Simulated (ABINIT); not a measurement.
# LiF (P6_3mc): G0W0 with ABINIT, start to end, part 2 of 3

How does a plane-wave GW calculation on LiF (P6_3mc) run from the first input to the gap?

ABINIT 10.8.3; LDA and many-body steps on it, plane waves. Known limits of the many-body steps: not at the basis limit; coarse k mesh.

So far. Step 2 (Ground state): The gap is direct, at Γ.

## (3) Bands along the symmetry lines

Level of this step: DFT, LDA, plane waves, norm-conserving pseudopotentials (ABINIT).

The cheap functional maps the bands first; the places of the edges decide which points the dearer methods must see.

File run.abi:

```
acell 3*1.0 Angstrom
rprim 
  3.060939817494 -0.000000000024 0.000000000000
  -1.530469908727 2.650851641417 0.000000000000
  0.000000000000 0.000000000000 4.807324570000
ntypat 2
znucl 3 9
natom 4
typat 1 1 2 2
xred 
  0.333333333333 0.666666666667 0.381154260000
  0.666666666667 0.333333333333 0.881154260000
  0.333333333333 0.666666666667 0.993843740000
  0.666666666667 0.333333333333 0.493843740000
pp_dirpath "pseudos"
pseudos "Li.upf, F.upf"
ecut 36
iscf -2
irdden 1
kptopt 0
nkpt 75
kpt 
  0.00000000 0.00000000 0.00000000
  0.06250000 0.00000000 0.00000000
  0.12500000 0.00000000 0.00000000
  0.18750000 0.00000000 0.00000000
  0.25000000 0.00000000 0.00000000
  0.31250000 0.00000000 0.00000000
  0.37500000 0.00000000 0.00000000
  0.43750000 0.00000000 0.00000000
  0.50000000 0.00000000 0.00000000
  0.47916667 0.04166667 0.00000000
  0.45833333 0.08333333 0.00000000
  0.43750000 0.12500000 0.00000000
  0.41666666 0.16666666 0.00000000
  0.39583333 0.20833333 0.00000000
  0.37500000 0.25000000 0.00000000
  0.35416666 0.29166666 0.00000000
  0.33333333 0.33333333 0.00000000
  0.29166666 0.29166666 0.00000000
  0.25000000 0.25000000 0.00000000
  0.20833333 0.20833333 0.00000000
  0.16666666 0.16666666 0.00000000
  0.12500000 0.12500000 0.00000000
  0.08333333 0.08333333 0.00000000
  0.04166667 0.04166667 0.00000000
  0.00000000 0.00000000 0.00000000
  0.00000000 0.00000000 0.06250000
  0.00000000 0.00000000 0.12500000
  0.00000000 0.00000000 0.18750000
  0.00000000 0.00000000 0.25000000
  0.00000000 0.00000000 0.31250000
  0.00000000 0.00000000 0.37500000
  0.00000000 0.00000000 0.43750000
  0.00000000 0.00000000 0.50000000
  0.06250000 0.00000000 0.50000000
  0.12500000 0.00000000 0.50000000
  0.18750000 0.00000000 0.50000000
  0.25000000 0.00000000 0.50000000
  0.31250000 0.00000000 0.50000000
  0.37500000 0.00000000 0.50000000
  0.43750000 0.00000000 0.50000000
  0.50000000 0.00000000 0.50000000
  0.47916667 0.04166667 0.50000000
  0.45833333 0.08333333 0.50000000
  0.43750000 0.12500000 0.50000000
  0.41666666 0.16666666 0.50000000
  0.39583333 0.20833333 0.50000000
  0.37500000 0.25000000 0.50000000
  0.35416666 0.29166666 0.50000000
  0.33333333 0.33333333 0.50000000
  0.29166666 0.29166666 0.50000000
  0.25000000 0.25000000 0.50000000
  0.20833333 0.20833333 0.50000000
  0.16666666 0.16666666 0.50000000
  0.12500000 0.12500000 0.50000000
  0.08333333 0.08333333 0.50000000
  0.04166667 0.04166667 0.50000000
  0.00000000 0.00000000 0.50000000
  0.50000000 0.00000000 0.50000000
  0.50000000 0.00000000 0.43750000
  0.50000000 0.00000000 0.37500000
  0.50000000 0.00000000 0.31250000
  0.50000000 0.00000000 0.25000000
  0.50000000 0.00000000 0.18750000
  0.50000000 0.00000000 0.12500000
  0.50000000 0.00000000 0.06250000
  0.50000000 0.00000000 0.00000000
  0.33333333 0.33333333 0.50000000
  0.33333333 0.33333333 0.43750000
  0.33333333 0.33333333 0.37500000
  0.33333333 0.33333333 0.31250000
  0.33333333 0.33333333 0.25000000
  0.33333333 0.33333333 0.18750000
  0.33333333 0.33333333 0.12500000
  0.33333333 0.33333333 0.06250000
  0.33333333 0.33333333 0.00000000
istwfk *1
nband 17
nbdbuf 2
tolwfr 1e-08
nstep 40
prtwf 0
prtvol 0
indata_prefix "in"
outdata_prefix "out"
tmpdata_prefix "tmp"
```

On the command line:

```console
$ OMP_NUM_THREADS=1 mpirun -n 4 abinit run.abi > log
```

Numbers of over 12 decimals in the logs are rounded to 6 here.

The program printed:

```text
.Version 10.8.3 of ABINIT. v10.8.2 released Aug 2026.

 Symmetries : space group P6_3 m c (#186); Bravais hP (primitive hexag.)
[... echo of the input left out ...]
== DATASET  1 ==================================================================
-   mpi_nproc: 4, omp_nthreads: 1 (-1 if OMP is not activated)

--- !DatasetInfo
iteration_state: {dtset: 1, }
dimensions: {natom: 4, nkpt: 75, mband: 17, nsppol: 1, nspinor: 1, nspden: 1, mpw: 2751, }
cutoff_energies: {ecut:  36.0, pawecutdg:  -1.0, }
electrons: {nelect:   2.00000000E+01, charge:   0.00000000E+00, occopt:   1.00000000E+00, tsmear:   1.00000000E-02, }

 Real(R)+Recip(G) space primitive vectors, cartesian coordinates (Bohr,Bohr^-1):
 R(1)=  5.7843379  0.0000000  0.0000000  G(1)=  0.1728806  0.0998127  0.0000000
 R(2)= -2.8921690  5.0093836  0.0000000  G(2)=  0.0000000  0.1996254  0.0000000
 R(3)=  0.0000000  0.0000000  9.0845268  G(3)=  0.0000000  0.0000000  0.1100773
 Unit cell volume ucvol=  2.6323296E+02 bohr^3
 Angles (23,13,12)=  9.00000000E+01  9.00000000E+01  1.20000000E+02 degrees

 getcut: wavevector=  0.0000  0.0000  0.0000  ngfft=  32  32  50
         ecut(hartree)=     36.000   => boxcut(ratio)=   2.03775

--- Pseudopotential description ------------------------------------------------
- Li Generated using ONCVPSP code by D. R. Hamann
-  3.00000   3.00000  180309                  znucl, zion, pspdat
12 -1012 1 -1 1944                            pspcod,pspxc,lmax,lloc,mmax
     nproj     2     2     0
  pspatm : epsatm=    2.61415252
         --- l  ekb(1:nproj) -->
             0   -4.854561   -1.448487
             1   -2.179236   -0.444438
 pspatm: atomic psp has been read  and splines computed

- F Generated using ONCVPSP code by D. R. Hamann
-  9.00000   7.00000  201202                  znucl, zion, pspdat
12 -1012 2 -1 824                             pspcod,pspxc,lmax,lloc,mmax
     nproj     2     2     1
  pspatm : epsatm=    4.94580260
         --- l  ekb(1:nproj) -->
             0    6.487052    1.061847
[...]
2   -2.364936
 pspatm: atomic psp has been read  and splines computed

--------------------------------------------------------------------------------

================================================================================
 prteigrs : about to open file out_EIG
 Non-SCF case, kpt    1 (  0.00000  0.00000  0.00000), residuals and eigenvalues=
  4.89E-09  8.43E-10  2.28E-09  3.43E-09  5.02E-09  2.32E-09  6.09E-09  5.76E-09
  8.84E-09  8.23E-09  2.05E-09  7.52E-09  9.61E-09  3.28E-09  6.97E-09  1.36E-07
  1.58E-04
 -1.5411E+00 -1.5392E+00 -7.9874E-01 -7.8975E-01 -1.8464E-01 -1.1891E-01
 -1.1891E-01 -1.0671E-01 -1.0671E-01 -1.0110E-01  1.7925E-01  3.3405E-01
  4.5524E-01  5.7215E-01  5.7215E-01  6.1217E-01  6.1230E-01
 Non-SCF case, kpt    2 (  0.06250  0.00000  0.00000), residuals and eigenvalues=
[...]
Non-SCF case, kpt   74 (  0.33333  0.33333  0.06250), residuals and eigenvalues=
[...]
4.1763E-01  4.1763E-01  5.4441E-01  5.4441E-01  5.5800E-01
 Non-SCF case, kpt   75 (  0.33333  0.33333  0.00000), residuals and eigenvalues=
[...]
-1.5390E+00 -1.5390E+00 -7.9054E-01 -7.9054E-01 -1.8084E-01 -1.4613E-01
 -1.4613E-01 -1.4014E-01 -1.2425E-01 -1.2425E-01  3.3306E-01  3.7704E-01
  4.1922E-01  4.1922E-01  5.4276E-01  5.4276E-01  5.5523E-01

--- !ResultsGS
iteration_state: {dtset: 1, }
comment   : Summary of ground state results
lattice_vectors:
- [  5.7843379,  -0.0000000,   0.0000000, ]
- [ -2.8921690,   5.0093836,   0.0000000, ]
- [  0.0000000,   0.0000000,   9.0845268, ]
lattice_lengths: [   5.78434,    5.78434,    9.08453, ]
lattice_angles: [ 90.000,  90.000, 120.000, ] # degrees, (23, 13, 12)
lattice_volume:   2.6323296E+02
convergence: {deltae:  0.000E+00, res2:  0.000E+00, residm:  9.970E-09, diffor:  0.000E+00, }
etotal    :  -6.36546068E+01
entropy   :   0.00000000E+00
fermie    :  -1.01102758E-01
cartesian_stress_tensor: null
pressure_GPa: null
xred      :
- [  3.3333E-01,   6.6667E-01,   3.8115E-01, Li]
- [  6.6667E-01,   3.3333E-01,   8.8115E-01, Li]
- [  3.3333E-01,   6.6667E-01,   9.9384E-01,  F]
- [  6.6667E-01,   3.3333E-01,   4.9384E-01,  F]
cartesian_forces: null
force_length_stats: {min: null, max: null, mean: null, }

 Integrated electronic density in atomic spheres:
 ------------------------------------------------
 Atom  Sphere_radius  Integrated_density
[...]
================================================================================

 ----iterations are completed or convergence reached----

 Mean square residual over all n,k,spin=   41.789E-10; max=  99.698E-10
 reduced coordinates (array xred) for    4 atoms
[...]
0.333333333333      0.666666666667      0.993843740000
       0.666666666667      0.333333333333      0.493843740000

 cartesian coordinates (angstrom) at end:
    1      1.333e-11     1.767234     1.832332
    2      1.530470     0.883617     4.235995
    3      1.333e-11     1.767234     4.777729
    4      1.530470     0.883617     2.374067
 length scales=  1.889726125908  1.889726125908  1.889726125908 bohr
              =  1.000000000000  1.000000000000  1.000000000000 angstroms
 prteigrs : about to open file out_EIG
 Eigenvalues (hartree) for nkpt=  75  k points:
 kpt#   1, nband= 17, wtk=  1.00000, kpt=  0.0000  0.0000  0.0000 (reduced coord)
[...]
kpt#   2, nband= 17, wtk=  1.00000, kpt=  0.0625  0.0000  0.0000 (reduced coord)
[...]
kpt#   3, nband= 17, wtk=  1.00000, kpt=  0.1250  0.0000  0.0000 (reduced coord)
[...]
kpt#  74, nband= 17, wtk=  1.00000, kpt=  0.3333  0.3333  0.0625 (reduced coord)
[...]
0.55800
 kpt#  75, nband= 17, wtk=  1.00000, kpt=  0.3333  0.3333  0.0000 (reduced coord)
  -1.53899   -1.53899   -0.79054   -0.79054   -0.18084   -0.14613   -0.14613   -0.14014
  -0.12425   -0.12425    0.33306    0.37704    0.41922    0.41922    0.54276    0.54276
   0.55523

== END DATASET(S) ==============================================================
================================================================================

 -outvars: echo values of variables after computation  --------
            nband          17
             nkpt          75
          spgroup         186
 [... the other variables as echoed above ...]

 Calculation completed.
```

Wall time 10 s (4 MPI ranks of Arm Neoverse V1, shared host); peak memory 0.29 GiB; 41 s of CPU time.

This step gave:

| Item | Value |
| --- | --- |
| gap | 7.629 eV |
| k of the valence top | 0, 0, 0 |
| k of the conduction bottom | 0, 0, 0 |
| least direct gap | 7.629 eV |

The gap is 7.629 eV, as in the run before at this level.

Electronic bands along the path, in eV, zero at the top of the highest filled band:

| point | band 7 | band 8 | band 9 | band 10 | band 11 | band 12 | band 13 | band 14 |
| --- | --- | --- | --- | --- | --- | --- | --- | --- |
| Γ | -0.48 | -0.15 | -0.15 | 0.00 | 7.63 | 11.84 | 15.14 | 18.32 |
| halfway | -0.79 | -0.77 | -0.27 | -0.19 | 8.94 | 12.45 | 14.60 | 16.53 |
| M | -1.07 | -1.05 | -0.57 | -0.40 | 10.99 | 11.95 | 14.71 | 14.79 |
| halfway | -1.26 | -0.79 | -0.73 | -0.50 | 11.35 | 12.39 | 14.38 | 14.77 |
| K | -1.23 | -1.06 | -0.63 | -0.63 | 11.81 | 13.01 | 14.16 | 14.16 |
| halfway | -0.92 | -0.62 | -0.43 | -0.24 | 9.34 | 12.53 | 14.97 | 15.76 |
| Γ | -0.48 | -0.15 | -0.15 | 0.00 | 7.63 | 11.84 | 15.14 | 18.32 |
| halfway | -0.44 | -0.37 | -0.20 | -0.20 | 8.10 | 10.87 | 16.01 | 18.35 |
| A | -0.32 | -0.32 | -0.32 | -0.32 | 9.31 | 9.31 | 17.41 | 17.41 |
| halfway | -0.58 | -0.58 | -0.53 | -0.53 | 10.03 | 10.03 | 16.03 | 16.03 |
| L | -0.73 | -0.73 | -0.59 | -0.59 | 10.93 | 10.93 | 14.71 | 14.71 |
| halfway | -1.07 | -1.07 | -0.44 | -0.44 | 11.42 | 11.42 | 14.18 | 14.18 |
| H | -1.37 | -1.37 | -0.39 | -0.39 | 12.26 | 12.26 | 13.26 | 13.26 |
| halfway | -0.78 | -0.78 | -0.46 | -0.46 | 10.28 | 10.28 | 15.70 | 15.70 |
| A | -0.32 | -0.32 | -0.32 | -0.32 | 9.31 | 9.31 | 17.41 | 17.41 |
| jump to L | -0.73 | -0.73 | -0.59 | -0.59 | 10.93 | 10.93 | 14.71 | 14.71 |
| halfway | -0.96 | -0.90 | -0.50 | -0.49 | 10.94 | 11.39 | 14.66 | 14.94 |
| M | -1.07 | -1.05 | -0.57 | -0.40 | 10.99 | 11.95 | 14.71 | 14.79 |
| jump to H | -1.37 | -1.37 | -0.39 | -0.39 | 12.26 | 12.26 | 13.26 | 13.26 |
| halfway | -1.31 | -1.24 | -0.50 | -0.50 | 11.93 | 12.72 | 13.66 | 13.66 |
| K | -1.23 | -1.06 | -0.63 | -0.63 | 11.81 | 13.01 | 14.16 | 14.16 |

## (4) Empty states on the mesh, 3×3×2 mesh, 39 bands

The sums over transitions need many empty states on a uniform mesh; this step solves for them.

File run.abi:

```
acell 3*1.0 Angstrom
rprim 
  3.060939817494 -0.000000000024 0.000000000000
  -1.530469908727 2.650851641417 0.000000000000
  0.000000000000 0.000000000000 4.807324570000
ntypat 2
znucl 3 9
natom 4
typat 1 1 2 2
xred 
  0.333333333333 0.666666666667 0.381154260000
  0.666666666667 0.333333333333 0.881154260000
  0.333333333333 0.666666666667 0.993843740000
  0.666666666667 0.333333333333 0.493843740000
pp_dirpath "pseudos"
pseudos "Li.upf, F.upf"
ecut 36
ngkpt 3 3 2
nshiftk 1
shiftk 0 0 0
kptopt 1
chksymbreak 0
iscf -2
irdden 1
istwfk *1
nband 39
nbdbuf 4
tolwfr 1e-09
nstep 60
prtvol 0
indata_prefix "in"
outdata_prefix "out"
tmpdata_prefix "tmp"
```

The program printed:

```text
.Version 10.8.3 of ABINIT. v10.8.2 released Aug 2026.

 Symmetries : space group P6_3 m c (#186); Bravais hP (primitive hexag.)
[... echo of the input left out ...]
== DATASET  1 ==================================================================
-   mpi_nproc: 4, omp_nthreads: 1 (-1 if OMP is not activated)

--- !DatasetInfo
iteration_state: {dtset: 1, }
dimensions: {natom: 4, nkpt: 6, mband: 39, nsppol: 1, nspinor: 1, nspden: 1, mpw: 2730, }
cutoff_energies: {ecut:  36.0, pawecutdg:  -1.0, }
electrons: {nelect:   2.00000000E+01, charge:   0.00000000E+00, occopt:   1.00000000E+00, tsmear:   1.00000000E-02, }

 Real(R)+Recip(G) space primitive vectors, cartesian coordinates (Bohr,Bohr^-1):
 R(1)=  5.7843379  0.0000000  0.0000000  G(1)=  0.1728806  0.0998127  0.0000000
 R(2)= -2.8921690  5.0093836  0.0000000  G(2)=  0.0000000  0.1996254  0.0000000
 R(3)=  0.0000000  0.0000000  9.0845268  G(3)=  0.0000000  0.0000000  0.1100773
 Unit cell volume ucvol=  2.6323296E+02 bohr^3
 Angles (23,13,12)=  9.00000000E+01  9.00000000E+01  1.20000000E+02 degrees

 getcut: wavevector=  0.0000  0.0000  0.0000  ngfft=  32  32  50
         ecut(hartree)=     36.000   => boxcut(ratio)=   2.03775

--- Pseudopotential description ------------------------------------------------
- Li Generated using ONCVPSP code by D. R. Hamann
-  3.00000   3.00000  180309                  znucl, zion, pspdat
12 -1012 1 -1 1944                            pspcod,pspxc,lmax,lloc,mmax
     nproj     2     2     0
  pspatm : epsatm=    2.61415252
         --- l  ekb(1:nproj) -->
             0   -4.854561   -1.448487
             1   -2.179236   -0.444438
 pspatm: atomic psp has been read  and splines computed

- F Generated using ONCVPSP code by D. R. Hamann
-  9.00000   7.00000  201202                  znucl, zion, pspdat
12 -1012 2 -1 824                             pspcod,pspxc,lmax,lloc,mmax
     nproj     2     2     1
  pspatm : epsatm=    4.94580260
         --- l  ekb(1:nproj) -->
             0    6.487052    1.061847
[...]
2   -2.364936
 pspatm: atomic psp has been read  and splines computed

--------------------------------------------------------------------------------

================================================================================
 prteigrs : about to open file out_EIG
 Non-SCF case, kpt    1 (  0.00000  0.00000  0.00000), residuals and eigenvalues=
  1.28E-10  1.51E-10  1.23E-10  1.40E-10  7.45E-10  2.06E-10  2.70E-10  2.09E-10
  5.98E-10  5.83E-10  6.72E-11  6.30E-11  9.86E-10  4.57E-11  1.70E-10  6.92E-11
  4.27E-10  8.95E-11  3.22E-10  1.97E-10  2.67E-10  5.61E-11  1.03E-10  3.44E-11
[...]
1.44E-10  4.71E-10  3.32E-10  9.32E-10  3.35E-08  3.33E-05  2.32E-04
 -1.5411E+00 -1.5392E+00 -7.9874E-01 -7.8975E-01 -1.8464E-01 -1.1891E-01
 -1.1891E-01 -1.0671E-01 -1.0671E-01 -1.0110E-01  1.7925E-01  3.3405E-01
  4.5524E-01  5.7215E-01  5.7215E-01  6.1217E-01  6.1217E-01  6.3686E-01
  7.6606E-01  7.9111E-01  7.9111E-01  8.9303E-01  8.9303E-01  9.2429E-01
  1.0462E+00  1.0462E+00  1.0512E+00  1.1316E+00  1.1426E+00  1.1426E+00
  1.2115E+00  1.2737E+00  1.3795E+00  1.3795E+00  1.5203E+00  1.5203E+00
[...]
prteigrs : prtvol=0 or 1, do not print more k-points.

--- !ResultsGS
iteration_state: {dtset: 1, }
comment   : Summary of ground state results
lattice_vectors:
- [  5.7843379,  -0.0000000,   0.0000000, ]
- [ -2.8921690,   5.0093836,   0.0000000, ]
- [  0.0000000,   0.0000000,   9.0845268, ]
lattice_lengths: [   5.78434,    5.78434,    9.08453, ]
lattice_angles: [ 90.000,  90.000, 120.000, ] # degrees, (23, 13, 12)
lattice_volume:   2.6323296E+02
convergence: {deltae:  0.000E+00, res2:  0.000E+00, residm:  9.965E-10, diffor:  0.000E+00, }
etotal    :  -6.36546068E+01
entropy   :   0.00000000E+00
fermie    :  -1.01102758E-01
cartesian_stress_tensor: null
pressure_GPa: null
xred      :
- [  3.3333E-01,   6.6667E-01,   3.8115E-01, Li]
- [  6.6667E-01,   3.3333E-01,   8.8115E-01, Li]
- [  3.3333E-01,   6.6667E-01,   9.9384E-01,  F]
- [  6.6667E-01,   3.3333E-01,   4.9384E-01,  F]
cartesian_forces: null
force_length_stats: {min: null, max: null, mean: null, }

 Integrated electronic density in atomic spheres:
 ------------------------------------------------
 Atom  Sphere_radius  Integrated_density
[...]
================================================================================

 ----iterations are completed or convergence reached----

 Mean square residual over all n,k,spin=   32.164E-11; max=  99.653E-11
 reduced coordinates (array xred) for    4 atoms
[...]
0.333333333333      0.666666666667      0.993843740000
       0.666666666667      0.333333333333      0.493843740000

 cartesian coordinates (angstrom) at end:
    1      1.333e-11     1.767234     1.832332
    2      1.530470     0.883617     4.235995
    3      1.333e-11     1.767234     4.777729
    4      1.530470     0.883617     2.374067
 length scales=  1.889726125908  1.889726125908  1.889726125908 bohr
              =  1.000000000000  1.000000000000  1.000000000000 angstroms
 prteigrs : about to open file out_EIG
 Eigenvalues (hartree) for nkpt=   6  k points:
 kpt#   1, nband= 39, wtk=  0.05556, kpt=  0.0000  0.0000  0.0000 (reduced coord)
[...]
0.61217    0.63686    0.76606    0.79111    0.79111    0.89303    0.89303    0.92429
   1.04621    1.04621    1.05123    1.13156    1.14260    1.14260    1.21148    1.27372
   1.37949    1.37949    1.52025    1.52025    1.56202    1.64023    1.64188
 prteigrs : prtvol=0 or 1, do not print more k-points.

== END DATASET(S) ==============================================================
================================================================================

 -outvars: echo values of variables after computation  --------
            nband          39
             nkpt           6
          spgroup         186
 [... the other variables as echoed above ...]

 Calculation completed.
```

It took 4.3 s on 4 MPI ranks; peak memory 0.25 GiB.

This step gave:

```yaml
gap: 7.629 eV
k_of_the_valence_top: 0, 0, 0
k_of_the_conduction_bottom: 0, 0, 0
least_direct_gap: 7.629 eV
k_points_computed: 6
lowest_point_of_the_top_converged_band_above_the_valence_top: 38.75 eV
```

On this mesh the gap is 7.629 eV.

(Continued in part 3 of 3.)

[Paths, hosts, dates, memory and timing lines, banners, echoed tables and standing remarks are left out of the program output.]

[Logs are printed without paths, hosts, clocks, repeated set-up lines and the standing remarks that a program may print on its own settings, such as how far it seeks lower states.]

[Runs of the session that timed out or met a known fault of the program may be left out.]

[Hosts, paths, dates, database ids (printed as entryN), source tags and the programs' standing remarks are cut or masked in the printed files.]

[G0W0 gaps are taken among the corrected bands and points alone; a level outside them can change the order at an edge.]

[Where the unnamed code stands beside ABINIT at settings called matched, ABINIT's density can come from a denser mesh and the files from another edition; pairs whose starting gaps differed by over 0.03 eV were left out, so agreement reads better than it is.]
